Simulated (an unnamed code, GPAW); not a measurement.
# CdHOF (model structure): what the settings do to the optical spectrum, part 2 of 2

Settings are changed, step by step, from a base run on CdHOF (model structure). The structure is a model built here, which may or may not match a known phase. The cell is first relaxed with the unnamed code.

GPAW 26.7.0; DFT, RPBE, plane-wave PAW (GPAW data sets), scalar-relativistic, RPA, optical limit.

So far. Step 6 (Broadening, 0.3 eV): The static polarisability goes from 0.656 to 0.654 Å. Step 7 (Scissors of 1 eV): The static polarisability goes from 0.656 to 0.578 Å.

### Step 8. Local-field cutoff, 130 eV

Local fields come from the short-wavelength part of the response; the cutoff sets how many plane waves describe it.

Input file df.py:

```python
from gpaw.response.df import DielectricFunction

df = DielectricFunction('full.gpw', frequencies={'type': 'nonlinear', 'domega0': 0.03, 'omega2': 8},
                        ecut=130,
                        eta=0.05,
                        nbands=54,
                        truncation='2D',
                        txt='df.txt')
for direction in ['z']:
    df.get_polarizability(xc='RPA', direction=direction, filename=f'df_{direction}.csv')
```

On the command line:

```bash
$ OMP_NUM_THREADS=1 python df.py
```

Numbers of over 12 decimals in the logs are rounded to 6 here.

Output:

```text
Using integrator: PointIntegrator
NonLinearFrequencyDescriptor(from 0.000 to 45.181 eV, 452 points)
Nonperiodic BCs:  [False False  True]
Using integrator: PointIntegrator
NonLinearFrequencyDescriptor(from 0.000 to 45.181 eV, 452 points)
Nonperiodic BCs:  [False False  True]

Calculating chi0 body with:
    Ground state adapter containing:
    Number of spins: 1
    Number of kpoints: 324
    Number of irreducible kpoints: 91
    Number of completely occupied states: 13
    Number of partially occupied states: 13

    Linear response parametrization:
    q_c: [0.0, 0.0, 0.0]
[...]
Calculating chi0 optical extensions with:
    Ground state adapter containing:
    Number of spins: 1
    Number of kpoints: 324
    Number of irreducible kpoints: 91
    Number of completely occupied states: 13
    Number of partially occupied states: 13

    Linear response parametrization:
    Number of frequency points: 452
    Planewave cutoff: 130.0
    Number of bands: 54
    Number of planewaves: 751
    Broadening (eta): 0.05
Integrating chi0 head and wings.

Symmetries of q_c:
    Direct symmetries (Uq -> q): 2
    Indirect symmetries (TUq -> q): 2
In total 4 allowed symmetries.

91 groups of equivalent kpoints. 71.913580% reduction.

Integral kind: spectral function wings
```

The Im polarisability per area has structure finer than the step of the table below, so its rows give means over 1 eV, whole bins alone (the curve runs from 0 to 21.3 eV). Peaks (eV: height): base run 9.2: 0.137, 16.4: 0.272, 17.3: 0.323, 21.1: 0.339; local-field cutoff, 130 eV 9.2: 0.136, 16.4: 0.27, 17.3: 0.322, 21.1: 0.338.

The runs together. Im polarisability per area against photon energy; means over each step:

| photon energy (eV) | base run (Å) | local-field cutoff, 130 eV (Å) |
| --- | --- | --- |
| 1 | 1.1e-4 | 1.1e-4 |
| 2 | 2.4e-4 | 2.4e-4 |
| 3 | 4.6e-4 | 4.5e-4 |
| 4 | 0.00194 | 0.00186 |
| 5 | 0.0239 | 0.0231 |
| 6 | 0.0360 | 0.0354 |
| 7 | 0.0468 | 0.0466 |
| 8 | 0.0614 | 0.0612 |
| 9 | 0.111 | 0.110 |
| 10 | 0.0979 | 0.0971 |
| 11 | 0.113 | 0.112 |
| 12 | 0.120 | 0.120 |
| 13 | 0.108 | 0.108 |
| 14 | 0.136 | 0.135 |
| 15 | 0.165 | 0.163 |
| 16 | 0.231 | 0.229 |
| 17 | 0.264 | 0.262 |
| 18 | 0.272 | 0.272 |
| 19 | 0.227 | 0.226 |
| 20 | 0.286 | 0.281 |

### Step 9. Tetrahedron sum

Another way to do the sum over the zone.

Input file df.py:

```python
from gpaw.response.df import DielectricFunction

df = DielectricFunction('full.gpw', frequencies={'type': 'nonlinear', 'domega0': 0.03, 'omega2': 8},
                        ecut=80,
                        eta=0.05,
                        nbands=54,
                        truncation='2D',
                        integrationmode='tetrahedron integration',
                        txt='df.txt')
for direction in ['x']:
    df.get_polarizability(xc='RPA', direction=direction, filename=f'df_{direction}.csv')
```

On the command line:

```bash
$ OMP_NUM_THREADS=1 python df.py
```

Output:

```text
Using integrator: TetrahedronIntegrator
NonLinearFrequencyDescriptor(from 0.000 to 45.181 eV, 452 points)
Nonperiodic BCs:  [False False  True]
Using integrator: TetrahedronIntegrator
NonLinearFrequencyDescriptor(from 0.000 to 45.181 eV, 452 points)
Nonperiodic BCs:  [False False  True]

Calculating chi0 body with:
    Ground state adapter containing:
    Number of spins: 1
    Number of kpoints: 324
    Number of irreducible kpoints: 91
    Number of completely occupied states: 13
    Number of partially occupied states: 13

    Linear response parametrization:
[...]
91 groups of equivalent kpoints. 71.913580% reduction.

Calculating chi0 optical extensions with:
    Ground state adapter containing:
    Number of spins: 1
    Number of kpoints: 324
    Number of irreducible kpoints: 91
    Number of completely occupied states: 13
    Number of partially occupied states: 13

    Linear response parametrization:
    Number of frequency points: 452
    Planewave cutoff: 80.0
    Number of bands: 54
    Number of planewaves: 371
    Broadening (eta): 0.05
Integrating chi0 head and wings.

Symmetries of q_c:
    Direct symmetries (Uq -> q): 2
    Indirect symmetries (TUq -> q): 2
In total 4 allowed symmetries.

91 groups of equivalent kpoints. 71.913580% reduction.
```

Numbers from this step:

| Property | Result |
| --- | --- |
| static polarisability along x | 0.5766 Å |

The tetrahedron sum gives smoother curves; where it departs from the point sum, at least one of the two isn't converged on this mesh.

The absorbance of the free sheet has structure finer than the step of the table below, so its rows give means over 0.5 eV, whole bins alone (the curve runs from 0 to 21.3 eV). Peaks (eV: height): base run 8.33: 5.46, 9.02: 4.15, 10.10: 4.03, 10.95: 4.54, 11.33: 4.60, 13.69: 5.72, 15.25: 5.14; tetrahedron sum 8.45: 5.20, 10.95: 4.64, 12.02: 4.22, 13.77: 10.1.

The runs together. Table of absorbance of the free sheet by photon energy; means over each step:

| photon energy (eV) | base run (%) | tetrahedron sum (%) |
| --- | --- | --- |
| 0.5 | 3.1e-4 | 2.1e-4 |
| 1.0 | 0.00129 | 8.5e-4 |
| 1.5 | 0.00345 | 0.00215 |
| 2.0 | 0.00879 | 0.00484 |
| 2.5 | 0.0455 | 0.0127 |
| 3.0 | 0.568 | 0.176 |
| 3.5 | 0.612 | 0.463 |
| 4.0 | 0.746 | 0.560 |
| 4.5 | 1.80 | 1.03 |
| 5.0 | 1.71 | 1.44 |
| 5.5 | 1.69 | 1.50 |
| 6.0 | 2.00 | 1.62 |
| 6.5 | 2.43 | 2.18 |
| 7.0 | 2.77 | 2.38 |
| 7.5 | 2.72 | 2.58 |
| 8.0 | 3.09 | 3.03 |
| 8.5 | 4.77 | 4.53 |
| 9.0 | 3.78 | 3.67 |
| 9.5 | 3.20 | 3.13 |
| 10.0 | 3.41 | 3.39 |
| 10.5 | 3.86 | 3.93 |
| 11.0 | 4.14 | 4.26 |
| 11.5 | 3.87 | 3.75 |
| 12.0 | 3.54 | 3.57 |
| 12.5 | 3.24 | 3.15 |
| 13.0 | 3.67 | 3.48 |
| 13.5 | 4.19 | 5.00 |
| 14.0 | 4.46 | 5.65 |
| 14.5 | 3.91 | 4.01 |
| 15.0 | 4.62 | 4.35 |
| 15.5 | 4.29 | 4.23 |
| 16.0 | 3.42 | 3.51 |
| 16.5 | 3.19 | 3.25 |
| 17.0 | 3.16 | 3.18 |
| 17.5 | 2.91 | 3.08 |
| 18.0 | 3.35 | 3.25 |
| 18.5 | 2.86 | 2.93 |
| 19.0 | 3.49 | 3.64 |
| 19.5 | 3.27 | 3.30 |
| 20.0 | 3.03 | 2.95 |
| 20.5 | 2.95 | 2.75 |
| 21.0 | 2.58 | 2.52 |

The static polarisability goes from 0.656 to 0.577 Å.

### Step 10. The ladder

Missteps, static runs and runs along another axis are left out of this table.

The series side by side:

| no. | run | static polarisability along x (Å) |
| --- | --- | --- |
| 1 | dielectric function, RPA | 0.6556 |
| 2 | broadening, 0.3 eV | 0.6541 |
| 3 | scissors of 1 eV | 0.5775 |
| 4 | tetrahedron sum | 0.5766 |

### Step 11. What came out

```json
{
 "static polarisability along x": "0.656 Å"
}
```

In words: The static polarisability moves most in “tetrahedron sum” (-12 %) and “scissors of 1 eV” (-12 %). It changes by under 1 % in “broadening, 0.3 eV”. On the mesh the gap is 2.80 eV and the least direct gap 2.80 eV. Across the runs of step 10 the static polarisability along x runs from 0.577 Å (tetrahedron sum) to 0.656 Å (dielectric function, RPA). Excitons and phonon-assisted transitions are missing; RPBE gaps are as a rule too small, which pulls the onset down and the polarisability up. The curves end at 21 eV, about where the summed bands run out. GPAW gives the polarisability directly, with the Coulomb interaction cut off across the sheet. In this version of GPAW the matrix elements of the optical limit are incomplete, which can lower ε − 1 by up to a tenth where first-row anions or d states rule, and shift it by more in d metals. In the base run the sum runs over mesh points 0.11 Å⁻¹ apart with no interpolation, so peaks are partly noise of the mesh and static values carry its error. Besides steps told in other documents, this task had 1 run with a known fault of program or setting; those not told in a step above aren't shown.

[Machine, clock and banner lines and Python warnings are left out of the logs.]

[Logs are printed without paths, hosts, clocks, repeated set-up lines and the standing remarks that a program may print on its own settings, such as how far it seeks lower states.]

[Hosts, paths, dates, database ids (printed as entryN), source tags and the programs' standing remarks are cut or masked in the printed files.]
